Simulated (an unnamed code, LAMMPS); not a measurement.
# Compressing and expanding amorphous Hg30S21Se9 (60 atoms)

Aim: relax amorphous Hg30S21Se9 (60 atoms), then change its volume to read the bulk modulus from the stress.

Main program and level: unnamed code; Kohn-Sham DFT, RPBE, PAW (set soft_1), plane waves.

### 1. The structure

The cell holds 60 atoms: 30 Hg, 21 S and 9 Se. Its edges and angles: a = 11.895 Å, b = 11.895 Å, c = 11.895 Å, α = 90.0°, β = 90.0°, γ = 90.0°. 60 atoms (30 Hg, 21 S, 9 Se) placed at random at 7.3 g/cm³, melted at 2500 K for 10 ps at fixed volume with the Stillinger-Weber II-VI potential (Zhou et al., Phys. Rev. B 88, 085309 (2013)). Quenched from 2500 K to 300 K at 3 K/ps and fixed volume, held 5 ps, then minimised at fixed cell.

What the set-up can't give: The quench rate of 3 K/ps is many orders above laboratory rates, so the cell is likely richer in defects and strain than a real sample. The network of bonds at the start is that of the classical potential that made the cell, and needn't be the one that DFT or experiment would give. Only the Γ point is sampled. The levels lack spin–orbit coupling, which is large for the heavy elements here.

### 2. Single point at the start

The forces at the start show how far the geometry lies from a minimum of this functional.

File input.yaml:

```yaml
crystal:
  lattice:
    - [11.8949, 0.0, 0.0]
    - [0.0, 11.8949, 0.0]
    - [0.0, 0.0, 11.8949]
  atoms:
    - { symbol: Hg, position: [0.57487, 0.70301, 0.55582] }
    - { symbol: Hg, position: [0.74074, 0.44256, 0.42408] }
    - { symbol: Hg, position: [0.07557, 0.43817, 0.54562] }
    - { symbol: Hg, position: [0.92845, 0.72315, 0.39652] }
    - { symbol: Hg, position: [0.98642, 0.69718, 0.90521] }
    - { symbol: Hg, position: [0.34552, 0.26286, 0.76655] }
    - { symbol: Hg, position: [0.29271, 0.61095, 0.77381] }
    - { symbol: Hg, position: [0.12171, 0.36828, 0.96942] }
    - { symbol: Hg, position: [0.77844, 0.94983, 0.33049] }
    - { symbol: Hg, position: [0.6599, 0.2114, 0.90788] }
    - { symbol: Hg, position: [0.76868, 0.83723, 0.67136] }
    - { symbol: Hg, position: [0.21579, 0.58918, 0.19253] }
    - { symbol: Hg, position: [0.66553, 0.35005, 0.66235] }
    - { symbol: Hg, position: [0.40316, 0.46919, 0.48214] }
    - { symbol: Hg, position: [0.3581, 0.07686, 0.04434] }
    - { symbol: Hg, position: [0.99561, 0.29539, 0.75175] }
    - { symbol: Hg, position: [0.84022, 0.90881, 0.97662] }
    - { symbol: Hg, position: [0.25588, 0.77754, 0.50193] }
    - { symbol: Hg, position: [0.96134, 0.24799, 0.23568] }
    - { symbol: Hg, position: [0.18737, 0.09776, 0.54325] }
    - { symbol: Hg, position: [0.11434, 0.92439, 0.18905] }
    - { symbol: Hg, position: [0.47237, 0.48332, 0.01444] }
    - { symbol: Hg, position: [0.24787, 0.21007, 0.28464] }
    - { symbol: Hg, position: [0.89624, 0.13054, 0.5035] }
    - { symbol: Hg, position: [0.69383, 0.16498, 0.15856] }
    - { symbol: Hg, position: [0.52979, 0.76504, 0.92853] }
    - { symbol: Hg, position: [0.51299, 0.9527, 0.74145] }
    - { symbol: Hg, position: [0.80657, 0.50664, 0.06636] }
    - { symbol: Hg, position: [0.57185, 0.72088, 0.2237] }
    - { symbol: Hg, position: [0.0979, 0.01649, 0.90511] }
    - { symbol: S, position: [0.44732, 0.88071, 0.53557] }
    - { symbol: S, position: [0.12625, 0.89986, 0.61729] }
    - { symbol: S, position: [0.07097, 0.25219, 0.42934] }
    - { symbol: S, position: [0.90079, 0.90369, 0.52087] }
    - { symbol: S, position: [0.48087, 0.12829, 0.21318] }
    - { symbol: S, position: [0.26429, 0.88186, 0.03781] }
    - { symbol: S, position: [0.50836, 0.3817, 0.20071] }
    - { symbol: S, position: [0.76915, 0.36368, 0.22382] }
    - { symbol: S, position: [0.15881, 0.15679, 0.74853] }
    - { symbol: S, position: [0.56667, 0.91503, 0.31829] }
    - { symbol: S, position: [0.39988, 0.6792, 0.09797] }
    - { symbol: S, position: [0.28534, 0.42083, 0.31054] }
    - { symbol: S, position: [0.38947, 0.11373, 0.45378] }
    - { symbol: S, position: [0.46569, 0.29916, 0.59371] }
    - { symbol: S, position: [0.72882, 0.99839, 0.81049] }
    - { symbol: S, position: [0.30694, 0.43094, 0.88877] }
    - { symbol: S, position: [0.24392, 0.57383, 0.57172] }
    - { symbol: S, position: [0.81482, 0.19709, 0.69046] }
    - { symbol: S, position: [0.1672, 0.78305, 0.83143] }
    - { symbol: S, position: [0.46643, 0.12447, 0.8677] }
    - { symbol: S, position: [0.57164, 0.56641, 0.38105] }
    - { symbol: Se, position: [0.51916, 0.62562, 0.75795] }
    - { symbol: Se, position: [0.81309, 0.63999, 0.77149] }
    - { symbol: Se, position: [0.90397, 0.02778, 0.15913] }
    - { symbol: Se, position: [0.13352, 0.74903, 0.31968] }
    - { symbol: Se, position: [0.66567, 0.4463, 0.88924] }
    - { symbol: Se, position: [0.72244, 0.72025, 0.03904] }
    - { symbol: Se, position: [0.03203, 0.54468, 0.06097] }
    - { symbol: Se, position: [0.14045, 0.17496, 0.07834] }
    - { symbol: Se, position: [0.89197, 0.5577, 0.53816] }
kpoints:
  mp_grid: { grid: [1, 1, 1] }
hamiltonian:
  xc: rpbe
  pseudopotentials: { kind: paw, paw: { folder: soft_1 } }
scf:
  occupations: { method: fermi_dirac, width: 0.05 }
output:
  forces: true
```

The run is started by

```bash
$ dft run input.yaml --threads 4 --pin off --max-ram 8192MiB --backend cpu --events-out ev --progress --plain --runs-dir out
```

The log of the run:

```text
[...]
Pseudopotentials: kind: paw
Pseudopotential: Hg, paw, valence charge 20, recommended cutoff 420 eV (normal), soft_1/Hg.paw
Pseudopotential: S, paw, valence charge 6, recommended cutoff 420 eV (normal), soft_1/S.paw
Pseudopotential: Se, paw, valence charge 16, recommended cutoff 420 eV (normal), soft_1/Se.paw
[... 5 lines on functional and potentials left out ...]
Crystal: 60 atoms, lattice volume = 1682.993 Å³
Basis set: ecut = 420 eV, 32987 PW (Γ), exchange–correlation on 160×160×160 points (8 copies of the dense FFT grid, shifted against one another)
Bands: 495, of which v1, the nominal top of the filled ones, is band 435 counted from 1 (434 counted from 0)
Symmetry: 1 space group operations
Space group: P1 (ITA 1), of the structure as read, at distance tolerance 1.2e-4 Å
k-points: 1
[... 10 lines on functional and potentials left out ...]
Initial density: superposition of atomic densities (chi_scale 0.1, normalization cell, long waves kept (reshape's long-wave potential 0.33 eV rms))
Initial wavefunctions: pseudopotential atomic-orbital guess
[...]
SCF iter   1: F=—  HF=-483198.826630 eV  |F-HF|=—  |Δ(HF+E_count)|=         —  Δρ=3.32e-2  dr2=7.36e1  ethr=3.10e-3  ⟨swp⟩=6.0  Hψ=1751  notcnv=0  defer=3
preconditioner: auto → LDOS  [metal: Δε(μ)=0.074 eV  Ē_g=9.089 eV  σ=0.050 eV  W_gap=0.36  n_scr=436 (ndim 8)  ℏωp=21.0 eV  f_vac=0.141  D(μ)=23.12/eV (n_scr^D=92)  β→1.0]
[...]
SCF iter  14: F=—  HF=-483190.204328 eV  |F-HF|=—  |Δ(HF+E_count)|=   5.76e-8  Δρ=2.23e-6  dr2=2.01e-7  ethr=9.10e-11  ⟨swp⟩=2.0  Hψ=703  notcnv=0  defer=39
SCF iter  15: F=-483190.204328 eV  HF=-483190.204328 eV  |F-HF|=4.73e-8  |Δ(HF+E_count)|=    0.00e0  Δρ=1.21e-6  dr2=6.64e-8  ethr=1.15e-11  ⟨swp⟩=4.0  Hψ=1614  notcnv=0
SCF 1 converged in 15 iterations: F = -483190.204328 eV  dr2 = 6.64e-8
[...]
SCF converged after 15 iterations
Free energy (F): -483190.204328 eV
Harris-Foulkes:  -483190.204328 eV  (|F-HF|=4.73e-8)
Internal energy: -483189.961977 eV  (E = F + TS)
E sigma→0 (E₀):  -483190.083153 eV
Entropy (-TS):   -0.242350 eV (-4.039 meV/atom)
Fermi energy:    7.873219 eV
--- Per-component energies (eV) ---
[...]
Σ components = -483190.204328   (vs F -483190.204328, Δ=0.00e0)
--- Forces (eV/Å), atoms counted from 1 ---
  atom   1  Hg    -0.38936371    -0.07201230    -0.43892361
  atom   2  Hg     0.24103874    -0.17481190    -0.02383209
  atom   3  Hg     0.28101754    -0.01987051    -0.05915335
  atom   4  Hg     0.09940388    -0.34709443     0.21029001
[...]
atom  60  Se    -0.42037586     0.12690343     0.23242971
  max |Σ_I F_I| component: 7.29e-5 eV/Å
```

Wall time 22 s (4 threads of Intel Xeon Platinum 8259CL at 2.50GHz (Skylake/Cascade Lake), shared host); peak memory 2.4 GiB; 82 s of CPU time.

The r.m.s. force at the start is 0.37 eV/Å.

### 3. Cell and atoms relaxed

Cell and atoms are freed together, to release stress as well as forces.

File input.yaml:

```yaml
crystal:
  lattice:
    - [11.8949, 0.0, 0.0]
    - [0.0, 11.8949, 0.0]
    - [0.0, 0.0, 11.8949]
  atoms:
    [... the 60 atom lines of step 2 ...]
kpoints:
  mp_grid: { grid: [1, 1, 1] }
hamiltonian:
  xc: rpbe
  pseudopotentials: { kind: paw, paw: { folder: soft_1 } }
scf:
  occupations: { method: fermi_dirac, width: 0.05 }
output:
  forces: true
relax:
  f_tol: 0.05
  max_steps: 150
  cell: {}
```

The log of the run:

```text
[...]
Pseudopotentials: kind: paw
Pseudopotential: Hg, paw, valence charge 20, recommended cutoff 420 eV (normal), soft_1/Hg.paw
Pseudopotential: S, paw, valence charge 6, recommended cutoff 420 eV (normal), soft_1/S.paw
Pseudopotential: Se, paw, valence charge 16, recommended cutoff 420 eV (normal), soft_1/Se.paw
[...]
Crystal: 60 atoms, lattice volume = 1682.993 Å³
Basis set: ecut = 420 eV, 32987 PW (Γ), exchange–correlation on 160×160×160 points (8 copies of the dense FFT grid, shifted against one another)
Bands: 522, of which v1, the nominal top of the filled ones, is band 435 counted from 1 (434 counted from 0)
Symmetry: 1 space group operations
Space group: P1 (ITA 1), of the structure as read, at distance tolerance 1.2e-4 Å
k-points: 1
[...]
Initial density: superposition of atomic densities (chi_scale 0.1, normalization cell, long waves kept (reshape's long-wave potential 0.33 eV rms))
Initial wavefunctions: pseudopotential atomic-orbital guess
[...]
SCF iter   1: F=—  HF=-483198.836191 eV  |F-HF|=—  |Δ(HF+E_count)|=         —  Δρ=3.33e-2  dr2=7.36e1  ethr=3.10e-3  ⟨swp⟩=6.0  Hψ=1861  notcnv=0  defer=28
preconditioner: auto → LDOS  [metal: Δε(μ)=0.074 eV  Ē_g=10.074 eV  σ=0.050 eV  W_gap=0.36  n_scr=436 (ndim 8)  ℏωp=21.0 eV  f_vac=0.141  D(μ)=23.11/eV (n_scr^D=92)  β→1.0]
[...]
SCF iter  14: F=—  HF=-483190.204328 eV  |F-HF|=—  |Δ(HF+E_count)|=   7.60e-8  Δρ=2.17e-6  dr2=1.92e-7  ethr=8.45e-11  ⟨swp⟩=2.0  Hψ=708  notcnv=0  defer=66
SCF iter  15: F=-483190.204328 eV  HF=-483190.204328 eV  |F-HF|=4.76e-8  |Δ(HF+E_count)|=  1.16e-10  Δρ=1.20e-6  dr2=6.58e-8  ethr=1.15e-11  ⟨swp⟩=4.0  Hψ=1640  notcnv=0
SCF 1 converged in 15 iterations: F = -483190.204328 eV  dr2 = 6.58e-8
[...]
relax step   1: F+E_penalty+E_count = -483190.20432780 eV  Δ(F+E_penalty+E_count) = +0.000e0 eV  max|allowed force component| = 1.214e0 eV/Å  Δτ_max = 0.0000 Å  P = +2.815 GPa  Ω = 1682.993 Å³  (15 SCF iters, dr2 threshold 1.00e-7 eV, accepted)
[... from here on, the SCF cycles and remarks between the steps are left out, and one step in 5 is shown ...]
relax step   2: F+E_penalty+E_count = -483193.81592013 eV  Δ(F+E_penalty+E_count) = -3.612e0 eV  max|allowed force component| = 9.954e-1 eV/Å  Δτ_max = 0.1948 Å  P = +0.141 GPa  Ω = 1800.694 Å³  energy of the carried Pulay correction = -1.999e-2 eV  (10 SCF iters, dr2 threshold 6.00e-6 eV, accepted)
[...]
relax step  60: F+E_penalty+E_count = -483210.44027839 eV  Δ(F+E_penalty+E_count) = -4.694e-2 eV  max|allowed force component| = 1.537e-1 eV/Å  Δτ_max = 0.2000 Å  P = +0.005 GPa  Ω = 2419.669 Å³  energy of the carried Pulay correction = -1.064e-1 eV  (8 SCF iters, dr2 threshold 1.53e-6 eV, accepted)
relax step  65: F+E_penalty+E_count = -483210.47719760 eV  Δ(F+E_penalty+E_count) = +2.621e-2 eV  max|allowed force component| = 1.292e-1 eV/Å  Δτ_max = 0.2000 Å  P = -0.001 GPa  Ω = 2421.887 Å³  energy of the carried Pulay correction = -1.067e-1 eV  (8 SCF iters, dr2 threshold 1.43e-6 eV, rejected (line search))
relax step  70: F+E_penalty+E_count = -483211.42907077 eV  Δ(F+E_penalty+E_count) = -3.494e-1 eV  max|allowed force component| = 1.153e-1 eV/Å  Δτ_max = 0.2000 Å  P = +0.264 GPa  Ω = 2571.429 Å³  energy of the carried Pulay correction = -2.086e-2 eV  (9 SCF iters, dr2 threshold 1.02e-6 eV, accepted)
relax step  75: F+E_penalty+E_count = -483211.87955946 eV  Δ(F+E_penalty+E_count) = +2.359e-2 eV  max|allowed force component| = 3.156e-1 eV/Å  Δτ_max = 0.1916 Å  P = -0.039 GPa  Ω = 3022.895 Å³  energy of the carried Pulay correction = -8.616e-2 eV  (9 SCF iters, dr2 threshold 5.88e-7 eV, rejected (line search))
relax step  80: F+E_penalty+E_count = -483211.97166882 eV  Δ(F+E_penalty+E_count) = -9.490e-3 eV  max|allowed force component| = 5.874e-2 eV/Å  Δτ_max = 0.1309 Å  P = -0.024 GPa  Ω = 3036.328 Å³  energy of the carried Pulay correction = -8.825e-2 eV  (9 SCF iters, dr2 threshold 3.87e-7 eV, accepted)
relax step  85: F+E_penalty+E_count = -483212.00066273 eV  Δ(F+E_penalty+E_count) = -5.688e-3 eV  max|allowed force component| = 1.481e-1 eV/Å  Δτ_max = 0.1952 Å  P = -0.061 GPa  Ω = 3039.498 Å³  energy of the carried Pulay correction = -8.867e-2 eV  (9 SCF iters, dr2 threshold 1.60e-7 eV, accepted)
Step cancelled. What follows is not a result of the run: it is the report of the last solve that finished, which converged after 9 SCF iterations.
Free energy (F): -483212.000663 eV
Harris-Foulkes:  -483212.000663 eV  (|F-HF|=1.84e-8)
Internal energy: -483212.000658 eV  (E = F + TS)
E sigma→0 (E₀):  -483212.000660 eV
Entropy (-TS):   -0.000004 eV (-0.000 meV/atom)
Fermi energy:    2.555147 eV
--- Per-component energies (eV) ---
[...]
Σ components = -483212.000663   (vs F -483212.000663, Δ=0.00e0)
--- Forces (eV/Å), atoms counted from 1 ---
  atom   1  Hg    -0.00395738    -0.01806920    -0.02040316
  atom   2  Hg    -0.01664754     0.00160285    -0.00734772
  atom   3  Hg    -0.00014930    -0.00742795     0.00400505
  atom   4  Hg    -0.03836516    -0.01258068     0.00770931
[...]
atom  60  Se     0.01534531    -0.02142773     0.00409346
  max |Σ_I F_I| component: 7.07e-5 eV/Å
--- Stress (GPa, compression-positive) ---
       -0.094592       0.012394       0.009609
        0.012394      -0.086361       0.004859
        0.009609       0.004858      -0.074926
  P = ⅓ Tr σ = -0.0853 GPa (-0.853 kbar)
--- Band table (eV) ---
  k-point 0: bands = ["-113.2213", "-113.0941", "-113.0711", "-113.0263", [... 506 levels ...], "7.1250", "7.2140", "7.2370", "7.2624", "7.3174", "7.3912", "7.4082", "7.4620", "7.5042", "7.5541", "7.6421", "7.6753"]
End of that report.
Error: SIGTERM received: cancelled by the caller after 85 completed ionic steps
```

Wall time 30 min (4 threads); peak memory 3.5 GiB.

The relaxation was stopped at its limit after 85 steps, with a largest force component of 0.15 eV/Å.

(Continued in part 2 of 2.)

[Logs are printed without paths, hosts, clocks, repeated set-up lines and the standing remarks that a program may print on its own settings, such as how far it seeks lower states.]

[Hosts, paths, dates, database ids (printed as entryN), source tags and the programs' standing remarks are cut or masked in the printed files.]
